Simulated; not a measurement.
# H_O (−1) in a 80-atom cell of In2O3 (R-3c)

Aim: the structure, spin and electronic states of H_O in In2O3 (R-3c) with charge −1. The model is a cell of 80 host atoms with 1 O taken out and 1 H put in.

Program: an electronic-structure code. Level of theory: plane-wave PAW DFT, r2SCAN; relaxation and single points of a defect supercell at fixed charge in a uniform background. Results are calculated unless marked as measured.

**1. The starting structure**

The cell holds 80 atoms: 32 In, 47 O and 1 H. Cell: a = 11.607 Å, b = 11.607 Å, c = 11.607 Å, α = 56.7°, β = 56.7°, γ = 56.7°. It derives from In2O3 (space group R-3c). Nearest the centre at fractional (0.523, 0.375, 0.727): H55 at 0.00 Å, In74 at 2.13 Å, In53 at 2.13 Å, In12 at 2.26 Å, In11 at 2.26 Å, O6 at 2.83 Å, O37 at 2.83 Å, O38 at 2.95 Å. The cell carries charge −1.

Known beforehand: the electronic dielectric constant, (5.22, 5.22, 4.98), and the static one, (12.14, 12.14, 15.15), computed on the host (DFPT, PBEsol, on the r2SCAN cell), and a cell off the functional's own equilibrium shifts the ionic part.

The cell's shortest repeat is 11.0 Å.

**2. Geometry, r2SCAN**

Each atom starts 0.05 Å or so off its site in a random direction: a symmetric start keeps its symmetry, and would miss off-centre moves and Jahn–Teller distortions. Forces are taken at one point at (¼, ¼, ¼). The cell holds 1 electron more than the neutral one, with a uniform background that keeps it neutral on the whole.

Contents of qm1.relax/input.yaml:

```yaml
crystal:
  lattice:
    - [5.50869548, 3.18044685, 9.70899349]
    - [-5.50869548, 3.18044685, 9.70899349]
    - [0.0, -6.36089361, 9.70899352]
  atoms:
    - { symbol: In, position: [0.32146711, 0.32146711, 0.32146711] }
    - { symbol: In, position: [0.42853289, 0.42853289, 0.42853289] }
    - { symbol: In, position: [0.17853289, 0.17853289, 0.17853289] }
    - { symbol: In, position: [0.07146711, 0.07146711, 0.07146711] }
    - { symbol: O, position: [0.02329444, 0.375, 0.22670556] }
    - { symbol: O, position: [0.375, 0.22670556, 0.02329444] }
    - { symbol: O, position: [0.22670556, 0.02329444, 0.375] }
    - { symbol: O, position: [0.47670556, 0.125, 0.27329444] }
    - { symbol: O, position: [0.27329444, 0.47670556, 0.125] }
    - { symbol: O, position: [0.125, 0.27329444, 0.47670556] }
    - { symbol: In, position: [0.32146711, 0.32146711, 0.82146711] }
    - { symbol: In, position: [0.42853289, 0.42853289, 0.92853289] }
    - { symbol: In, position: [0.17853289, 0.17853289, 0.67853289] }
    - { symbol: In, position: [0.07146711, 0.07146711, 0.57146711] }
    - { symbol: O, position: [0.02329444, 0.375, 0.72670556] }
    - { symbol: O, position: [0.375, 0.22670556, 0.52329444] }
    - { symbol: O, position: [0.22670556, 0.02329444, 0.875] }
    - { symbol: O, position: [0.47670556, 0.125, 0.77329444] }
    - { symbol: O, position: [0.27329444, 0.47670556, 0.625] }
    - { symbol: O, position: [0.125, 0.27329444, 0.97670556] }
    - { symbol: In, position: [0.32146711, 0.82146711, 0.32146711] }
    - { symbol: In, position: [0.42853289, 0.92853289, 0.42853289] }
    - { symbol: In, position: [0.17853289, 0.67853289, 0.17853289] }
    - { symbol: In, position: [0.07146711, 0.57146711, 0.07146711] }
    - { symbol: O, position: [0.02329444, 0.875, 0.22670556] }
    - { symbol: O, position: [0.375, 0.72670556, 0.02329444] }
    - { symbol: O, position: [0.22670556, 0.52329444, 0.375] }
    - { symbol: O, position: [0.47670556, 0.625, 0.27329444] }
    - { symbol: O, position: [0.27329444, 0.97670556, 0.125] }
    - { symbol: O, position: [0.125, 0.77329444, 0.47670556] }
    - { symbol: In, position: [0.32146711, 0.82146711, 0.82146711] }
    - { symbol: In, position: [0.42853289, 0.92853289, 0.92853289] }
    - { symbol: In, position: [0.17853289, 0.67853289, 0.67853289] }
    - { symbol: In, position: [0.07146711, 0.57146711, 0.57146711] }
    - { symbol: O, position: [0.02329444, 0.875, 0.72670556] }
    - { symbol: O, position: [0.375, 0.72670556, 0.52329444] }
    - { symbol: O, position: [0.22670556, 0.52329444, 0.875] }
    - { symbol: O, position: [0.47670556, 0.625, 0.77329444] }
    - { symbol: O, position: [0.27329444, 0.97670556, 0.625] }
    - { symbol: O, position: [0.125, 0.77329444, 0.97670556] }
    - { symbol: In, position: [0.82146711, 0.32146711, 0.32146711] }
    - { symbol: In, position: [0.92853289, 0.42853289, 0.42853289] }
    - { symbol: In, position: [0.67853289, 0.17853289, 0.17853289] }
    - { symbol: In, position: [0.57146711, 0.07146711, 0.07146711] }
    - { symbol: O, position: [0.52329444, 0.375, 0.22670556] }
    - { symbol: O, position: [0.875, 0.22670556, 0.02329444] }
    - { symbol: O, position: [0.72670556, 0.02329444, 0.375] }
    - { symbol: O, position: [0.97670556, 0.125, 0.27329444] }
    - { symbol: O, position: [0.77329444, 0.47670556, 0.125] }
    - { symbol: O, position: [0.625, 0.27329444, 0.47670556] }
    - { symbol: In, position: [0.82146711, 0.32146711, 0.82146711] }
    - { symbol: In, position: [0.92853289, 0.42853289, 0.92853289] }
    - { symbol: In, position: [0.67853289, 0.17853289, 0.67853289] }
    - { symbol: In, position: [0.57146711, 0.07146711, 0.57146711] }
    - { symbol: H, position: [0.52329444, 0.375, 0.72670556] }
    - { symbol: O, position: [0.875, 0.22670556, 0.52329444] }
    - { symbol: O, position: [0.72670556, 0.02329444, 0.875] }
    - { symbol: O, position: [0.97670556, 0.125, 0.77329444] }
    - { symbol: O, position: [0.77329444, 0.47670556, 0.625] }
    - { symbol: O, position: [0.625, 0.27329444, 0.97670556] }
    - { symbol: In, position: [0.82146711, 0.82146711, 0.32146711] }
    - { symbol: In, position: [0.92853289, 0.92853289, 0.42853289] }
    - { symbol: In, position: [0.67853289, 0.67853289, 0.17853289] }
    - { symbol: In, position: [0.57146711, 0.57146711, 0.07146711] }
    - { symbol: O, position: [0.52329444, 0.875, 0.22670556] }
    - { symbol: O, position: [0.875, 0.72670556, 0.02329444] }
    - { symbol: O, position: [0.72670556, 0.52329444, 0.375] }
    - { symbol: O, position: [0.97670556, 0.625, 0.27329444] }
    - { symbol: O, position: [0.77329444, 0.97670556, 0.125] }
    - { symbol: O, position: [0.625, 0.77329444, 0.47670556] }
    - { symbol: In, position: [0.82146711, 0.82146711, 0.82146711] }
    - { symbol: In, position: [0.92853289, 0.92853289, 0.92853289] }
    - { symbol: In, position: [0.67853289, 0.67853289, 0.67853289] }
    - { symbol: In, position: [0.57146711, 0.57146711, 0.57146711] }
    - { symbol: O, position: [0.52329444, 0.875, 0.72670556] }
    - { symbol: O, position: [0.875, 0.72670556, 0.52329444] }
    - { symbol: O, position: [0.72670556, 0.52329444, 0.875] }
    - { symbol: O, position: [0.97670556, 0.625, 0.77329444] }
    - { symbol: O, position: [0.77329444, 0.97670556, 0.625] }
    - { symbol: O, position: [0.625, 0.77329444, 0.97670556] }
  host:
    repeats: [2, 2, 2]
    atoms:
      - { symbol: In, position: [0.64293421, 0.64293421, 0.64293421] }
      - { symbol: In, position: [0.85706579, 0.85706579, 0.85706579] }
      # ... 8 more atoms of the perfect host
total_charge: -1
basis:
  ecutwfc: 500
  xc_grid: 2
hamiltonian:
  xc: r2scan
  pseudopotentials: { kind: paw, paw: { folder: soft_1 } }
kpoints:
  mp_grid: { grid: [1, 1, 1], shift: [0.25, 0.25, 0.25] }
scf:
  occupations: { method: fixed }
  max_iter: 100
output:
  forces: true
  charged_corrections:
    epsilon: [5.22, 5.22, 4.98]
    static_epsilon: [12.14, 12.14, 15.15]
    defect_position: [0.523294, 0.375, 0.726706]
relax:
  f_tol: 0.02
  max_steps: 80
  random_displacement: { amplitude: 0.05, seed: 8675 }
checkpoint:
  write: "../qm1.relax.run"
  compress: false
  write_wavefunctions: true
  write_every: 100000
```

The run is started by

```bash
> dft run input.yaml --threads 4 --pin off --max-ram 15073MiB --backend cpu --events-out ev --progress --plain --runs-dir out
```

Numbers of over 12 decimals in the logs are rounded to 6 here.

Log:

```text
[... repeated set-up lines and file paths are left out, and long positions are rounded to six places ...]
Engine: dft, aarch64-unknown-linux-gnu
Pseudopotentials: kind: paw
Pseudopotential: In, paw, valence charge 13, recommended cutoff 500 eV (meta_gga), soft_1/In.paw
Pseudopotential: O, paw, valence charge 6, recommended cutoff 500 eV (meta_gga), soft_1/O.paw
Pseudopotential: H, paw, valence charge 1, recommended cutoff 500 eV (meta_gga), soft_1/H.paw
Functional definition: r2SCAN
  parameter k0 = 0.174
  parameter k1 = 0.065
  parameter a1 = 4.9479
  exchange = r2scan_x(k0 = k0, k1 = k1, a1 = a1)
  correlation = r2scan_c
Crystal: 80 atoms, lattice volume = 1020.616 Å³
Basis set: ecut = 500 eV, 25859 PW (Γ), exchange–correlation on 180×180×180 points (8 copies of the dense FFT grid, shifted against one another)
Bands: 430, of which v1, the nominal top of the filled ones, is band 350 counted from 1 (349 counted from 0)
Symmetry: 1 space group operations
k-points: 1
Non-local potential: In, projectors of the file, l = 0: 2, l = 1: 2, l = 2: 2, l = 3: 1
Non-local potential: O, projectors of the file, l = 0: 2, l = 1: 2, l = 2: 1
Non-local potential: H, projectors of the file, l = 0: 2, l = 1: 1
PAW form: soft (Blöchl's): semilocal exchange-correlation on the pseudo side does not see the compensation charge
PAW frozen core: In, regenerated for the run's functional (the file was generated under x = pbe(κ = 0.804, μ = 0.219515), c = pbe(β = 0.066725))
PAW frozen core: O, regenerated for the run's functional (the file was generated under x = pbe(κ = 0.804, μ = 0.219515), c = pbe(β = 0.066725))
PAW one-centre angular grid: In, 590 points (default); XC on 160 Gauss nodes
PAW one-centre angular grid: O, 302 points (default); XC on 160 Gauss nodes
PAW one-centre angular grid: H, 302 points (default); XC on 160 Gauss nodes
Initial density: superposition of atomic densities (chi_scale 0.1, normalization cell, long waves kept (reshape's long-wave potential 0.32 eV rms))
Initial wavefunctions: pseudopotential atomic-orbital guess
Functional: x = r2scan, c = r2scan; τ floored in thin density (d = 2e-4 eV/Å³)
SCF iter   1: F=—  HF=-206330.409596 eV  |F-HF|=—  |Δ(HF+E_count)|=         —  Δρ=7.01e-2  dr2=3.64e1  dr2_τ=3.47e0  ethr=3.10e-3  ⟨swp⟩=5.0  Hψ=1242  notcnv=0  defer=78
preconditioner: auto → Resta (q_TF=auto, 2.562 Å⁻¹)  ε∞=4.0  [insulator: Δε(μ)=1.046 eV  Ē_g=17.731 eV  n_scr=294 (ndim 8)  ℏωp=30.8 eV  f_vac=0.000  ε∞_Penn≈4.0]
SCF iter   2: F=—  HF=-206327.125527 eV  |F-HF|=—  |Δ(HF+E_count)|=    3.28e0  Δρ=3.68e-2  dr2=9.39e0  dr2_τ=4.14e-1  ethr=3.10e-3  ⟨swp⟩=3.0  Hψ=820  notcnv=0  defer=77
SCF iter   3: F=—  HF=-206326.707316 eV  |F-HF|=—  |Δ(HF+E_count)|=   4.18e-1  Δρ=6.49e-3  dr2=5.15e-1  dr2_τ=4.46e-2  ethr=1.34e-3  ⟨swp⟩=4.0  Hψ=707  notcnv=0  defer=77
SCF iter   4: F=—  HF=-206326.700923 eV  |F-HF|=—  |Δ(HF+E_count)|=   6.39e-3  Δρ=3.41e-3  dr2=8.00e-2  dr2_τ=1.15e-2  ethr=7.36e-5  ⟨swp⟩=2.0  Hψ=706  notcnv=0  defer=78
SCF iter   5: F=—  HF=-206326.700912 eV  |F-HF|=—  |Δ(HF+E_count)|=   1.11e-5  Δρ=9.32e-4  dr2=7.89e-3  dr2_τ=5.39e-4  ethr=1.14e-5  ⟨swp⟩=2.0  Hψ=701  notcnv=0  defer=78
SCF iter   6: F=—  HF=-206326.704554 eV  |F-HF|=—  |Δ(HF+E_count)|=   3.64e-3  Δρ=6.46e-4  dr2=3.57e-3  dr2_τ=3.89e-4  ethr=1.13e-6  ⟨swp⟩=2.0  Hψ=782  notcnv=0  defer=78
SCF iter   7: F=—  HF=-206326.703848 eV  |F-HF|=—  |Δ(HF+E_count)|=   7.05e-4  Δρ=1.01e-4  dr2=1.01e-4  dr2_τ=8.09e-6  ethr=5.10e-7  ⟨swp⟩=2.0  Hψ=704  notcnv=0  defer=78
SCF iter   8: F=—  HF=-206326.703896 eV  |F-HF|=—  |Δ(HF+E_count)|=   4.81e-5  Δρ=4.41e-5  dr2=1.81e-5  dr2_τ=1.48e-6  ethr=1.45e-8  ⟨swp⟩=2.0  Hψ=704  notcnv=0  defer=78
SCF iter   9: F=-206326.703894 eV  HF=-206326.703895 eV  |F-HF|=1.76e-6  |Δ(HF+E_count)|=   9.25e-7  Δρ=1.98e-5  dr2=3.55e-6  dr2_τ=3.59e-7  ethr=1.43e-9  ⟨swp⟩=4.0  Hψ=1269  notcnv=0
SCF 1 converged in 9 iterations: F = -206326.703894 eV  dr2 = 3.55e-6
  greatest PAW one-centre occupation: 0.990 electrons in one spin orbital (limit 2), on the In atom at site 1 (counted from 0), in its partial waves of l = 2
relax step   1: F+E_penalty+E_count = -206326.70389366 eV  Δ(F+E_penalty+E_count) = +0.000e0 eV  max|allowed force component| = 1.584e0 eV/Å  Δτ_max = 0.0000 Å  (9 SCF iters, dr2 threshold 1.00e-5 eV, accepted)
[... the SCF cycles and remarks between the steps are left out from here to the last step ...]
relax step   2: F+E_penalty+E_count = -206328.21724563 eV  Δ(F+E_penalty+E_count) = -1.513e0 eV  max|allowed force component| = 8.718e-1 eV/Å  Δτ_max = 0.1968 Å  (7 SCF iters, dr2 threshold 1.00e-4 eV, accepted)
relax step   3: F+E_penalty+E_count = -206328.46209470 eV  Δ(F+E_penalty+E_count) = -2.448e-1 eV  max|allowed force component| = 3.115e-1 eV/Å  Δτ_max = 0.1666 Å  (6 SCF iters, dr2 threshold 4.75e-5 eV, accepted)
relax step   4: F+E_penalty+E_count = -206328.52446965 eV  Δ(F+E_penalty+E_count) = -6.237e-2 eV  max|allowed force component| = 1.708e-1 eV/Å  Δτ_max = 0.1259 Å  (6 SCF iters, dr2 threshold 1.24e-5 eV, accepted)
relax step   5: F+E_penalty+E_count = -206328.54472802 eV  Δ(F+E_penalty+E_count) = -2.026e-2 eV  max|allowed force component| = 1.762e-2 eV/Å  Δτ_max = 0.0777 Å  (6 SCF iters, dr2 threshold 3.73e-6 eV, accepted)
iter 1 solved again at ethr=2.74e-10 eV; its pass at ethr=3.10e-3 eV (dr2=1.92e-6 eV) is discarded
SCF iter   1: F=—  HF=-206328.544729 eV  |F-HF|=—  |Δ(HF+E_count)|=         —  Δρ=1.54e-5  dr2=1.92e-6  dr2_τ=1.77e-7  ethr=2.74e-10  ⟨swp⟩=1.0  Hψ=1079  notcnv=0  defer=73
SCF iter   2: F=—  HF=-206328.544729 eV  |F-HF|=—  |Δ(HF+E_count)|=   7.79e-8  Δρ=6.29e-6  dr2=3.67e-7  dr2_τ=3.89e-8  ethr=2.74e-10  ⟨swp⟩=2.0  Hψ=698  notcnv=0  defer=73
SCF iter   3: F=—  HF=-206328.544729 eV  |F-HF|=—  |Δ(HF+E_count)|=   1.21e-7  Δρ=3.47e-6  dr2=1.25e-7  dr2_τ=4.59e-9  ethr=1.43e-11  ⟨swp⟩=4.0  Hψ=1135  notcnv=0
SCF iter   4: F=-206328.544729 eV  HF=-206328.544729 eV  |F-HF|=1.37e-9  |Δ(HF+E_count)|=   7.92e-8  Δρ=9.23e-7  dr2=1.02e-8  dr2_τ=6.08e-10  ethr=1.43e-11  ⟨swp⟩=4.0  Hψ=1273  notcnv=0
SCF 6 converged in 4 iterations: F = -206328.544729 eV  dr2 = 1.02e-8
relax step   6: F+E_penalty+E_count = -206328.54472881 eV  Δ(F+E_penalty+E_count) = -7.962e-7 eV  max|allowed force component| = 1.761e-2 eV/Å  Δτ_max = 0.0000 Å  (4 SCF iters, accepted)
NSCF: frozen V_eff on 1 k-points
the band table was solved once a step of the walk had ended and its energy, with any forces and stress, was formed, with the checks that follow a solve (1654 applications of the Hamiltonian). They found nothing against the state; [...]
iter 1 solved again at ethr=1.44e-12 eV; its pass at ethr=3.10e-3 eV (dr2=1.01e-8 eV) is discarded
SCF iter   1: F=—  HF=-206328.544729 eV  |F-HF|=—  |Δ(HF+E_count)|=         —  Δρ=9.23e-7  dr2=1.02e-8  dr2_τ=6.08e-10  ethr=1.44e-12  ⟨swp⟩=2.0  Hψ=1544  notcnv=0
SCF iter   2: F=-206328.544729 eV  HF=-206328.544729 eV  |F-HF|=6.40e-10  |Δ(HF+E_count)|=  7.57e-10  Δρ=4.53e-7  dr2=3.33e-9  dr2_τ=1.59e-10  ethr=1.44e-12  ⟨swp⟩=2.0  Hψ=784  notcnv=0
SCF 7 converged in 2 iterations: F = -206328.544729 eV  dr2 = 3.33e-9
NSCF: frozen V_eff on 1 k-points
the band table was solved once a step of the walk had ended and its energy, with any forces and stress, was formed, with the checks that follow a solve (1182 applications of the Hamiltonian). They found nothing against the state; [...]
SCF converged after 2 iterations
Free energy (F): -206328.544729 eV
Harris-Foulkes:  -206328.544729 eV  (|F-HF|=6.40e-10)
Internal energy: -206328.544729 eV  (E = F + TS)
E sigma→0 (E₀):  -206328.544729 eV
Fermi energy:    10.782424 eV
--- Per-component energies (eV) ---
  E_band       = -246.912342
  E_kinetic    = 15068.715669
  E_local      = -45275.952666  (includes V_loc(G=0)·N_el)
  E_nonlocal   = 13007.856882
  E_hartree    = 17876.111822
  E_xc         = -7521.081195
  E_vxc        = -7786.447244  (∫ρ·V_xc dr)
  E_paw        = -143440.557231  (= ΣΔE_a)
  E_vpaw       = -11515.113252  (= ΣTr[D̂ρ^β])
  E_aug_tail   = 0.009154  (compensation charges beyond the density's cutoff)
  E_vtau       = 501.795290  (kinetic-family band-sum trace: ∫τ·v_τ [+ j·A + Jᵃ·Aᵃ] dr)
  E_ewald      = -56073.043518
  E_core_change = 29.396354  (= ΣΔE_core)
  E_smearing   = -0.000000  (= −TS)
  E_closure    = -0.000000  (closes the sum)
  E_deformation_potential = -17.615503  (in the stress; not in F)
  Σ components = -206328.544729   (vs F -206328.544729, Δ=0.00e0)
--- Forces (eV/Å), atoms counted from 1 ---
  atom   1  In    -0.00070488    -0.00780274    -0.00256328
  atom   2  In    -0.00091564     0.00378921    -0.00979976
  [... 3 atoms left out ...]
  atom   6  O     -0.00464287     0.00475270     0.00002996
  [... 4 atoms left out ...]
  atom  11  In     0.01375794     0.01149626    -0.00570209
  atom  12  In     0.01045763    -0.00461108     0.00848901
  [... 5 atoms left out ...]
  atom  18  O      0.00031850    -0.00363347     0.00398207
  [... 18 atoms left out ...]
  atom  37  O     -0.00259504    -0.00902090     0.01245543
  atom  38  O     -0.00248676    -0.00939567    -0.01139447
  [... 14 atoms left out ...]
  atom  53  In    -0.00633621     0.01507208    -0.00527342
  [... 1 atom left out ...]
  atom  55  H      0.00092534     0.01447701    -0.00265193
  [... 3 atoms left out ...]
  atom  59  O      0.00120917     0.00196026     0.00599354
  [... 14 atoms left out ...]
  atom  74  In    -0.00081506     0.00749279     0.00348044
  [... 6 atoms left out ...]
  max |Σ_I F_I| component: 5.06e-4 eV/Å
--- Charged-cell corrections in eV (Makov–Payne, q = -1.000 e, ε = [12.140, 12.140, 15.150]) ---
  F (periodic)     = -206328.544729  (uncorrected; the corrections below are reported, never added to it)
  E_corr1          = +0.158000  (monopole, q²α_M/2ε̄L, of the cell on which ε is isotropic)
  F Makov-Payne    = -206328.386729  (F + E_corr1; no measured alignment; for a localised charge, not one spread in a band: unchecked)
  no potential alignment in this run, which stands beside a crystal: run the host's input off dft write-host-input, and read the two finished runs by dft place-levels (neither reads a slab, a wire or a sheet, whose cell leaves a vacuum)
--- Band table (eV) ---
  k-point 0: bands = ["-10.0089", "-9.7428", "-9.6748", "-9.6419", [... 422 left out ...] "19.6358", "19.7291", "19.7975", "19.8135"]
--- Relaxed structure (6 steps of the walk, 6 accepted, 0 SCFs on fresh bases) ---
  F+E_penalty+E_count = -206328.54472881 eV   max|allowed force component| = 1.761e-2 eV/Å
  atoms:
    - { symbol: In, position: [0.320281, 0.320343, 0.325692] }
    - { symbol: In, position: [0.429318, 0.428887, 0.427829] }
    [... 3 atoms left out ...]
    - { symbol: O, position: [0.378350, 0.231796, 0.013427] }
    [... 4 atoms left out ...]
    - { symbol: In, position: [0.309020, 0.318734, 0.827393] }
    - { symbol: In, position: [0.422554, 0.431762, 0.940670] }
    [... 5 atoms left out ...]
    - { symbol: O, position: [0.476103, 0.130217, 0.772848] }
    [... 18 atoms left out ...]
    - { symbol: O, position: [0.236561, 0.518546, 0.871433] }
    - { symbol: O, position: [0.477213, 0.620220, 0.773696] }
    [... 14 atoms left out ...]
    - { symbol: In, position: [0.680199, 0.176513, 0.675780] }
    [... 1 atom left out ...]
    - { symbol: H, position: [0.551541, 0.374902, 0.699009] }
    [... 3 atoms left out ...]
    - { symbol: O, position: [0.772935, 0.477040, 0.624501] }
    [... 14 atoms left out ...]
    - { symbol: In, position: [0.574391, 0.573655, 0.569703] }
    [... 6 atoms left out ...]
```

Elapsed: 3.6 min, on 4 threads of Arm Neoverse V2, shared host; peak memory 3.7 GiB; 14 min of CPU time.

Relaxation path:

```tsv
step	energy less that of the first step (eV)	largest force component (eV/Å)
1	0.0000	1.5835
2	-1.5134	0.8718
3	-1.7582	0.3115
4	-1.8206	0.1708
5	-1.8408	0.0176
6	-1.8408	0.0176
```

The atoms that moved most (Å, from the sites as typed, ahead of the random displacement, the mean shift of all atoms taken out):

```tsv
atom	dx	dy	dz	length
H55	0.156	0.264	0.004	0.307
In11	-0.053	-0.088	-0.091	0.137
In12	-0.050	-0.088	0.090	0.136
O37	0.081	0.037	0.014	0.090
O6	-0.009	0.087	-0.015	0.089
O9	-0.033	-0.068	0.006	0.076
O20	-0.042	-0.063	-0.007	0.076
O19	0.041	0.004	0.054	0.068
```

The largest force component ends at 0.0176 eV/Å, within the tolerance of 0.02 eV/Å. The energy fell by 1.84 eV, counted from the randomly displaced start.

Neighbours of H55 at the end:

```tsv
atom	distance (Å)
In53	2.016
In74	2.019
In12	2.623
In11	2.628
O59	2.922
O50	2.926
O38	2.966
O18	2.967
O6	3.011
O37	3.013
```

(Continued in part 2 of 2.)

[Logs are printed without paths, hosts, clocks, repeated set-up lines and the standing remarks that a program may print on its own settings, such as how far it seeks lower states.]

[Hosts, paths, dates, database ids (printed as entryN), source tags and the programs' standing remarks are cut or masked in the printed files.]

[A defect's name tells the site on which it was built; relaxed atoms can leave that site.]

[For some hosts the program warned that the k-mesh of the response run may be too coarse for force constants and the static dielectric constant; such warnings are not shown here.]
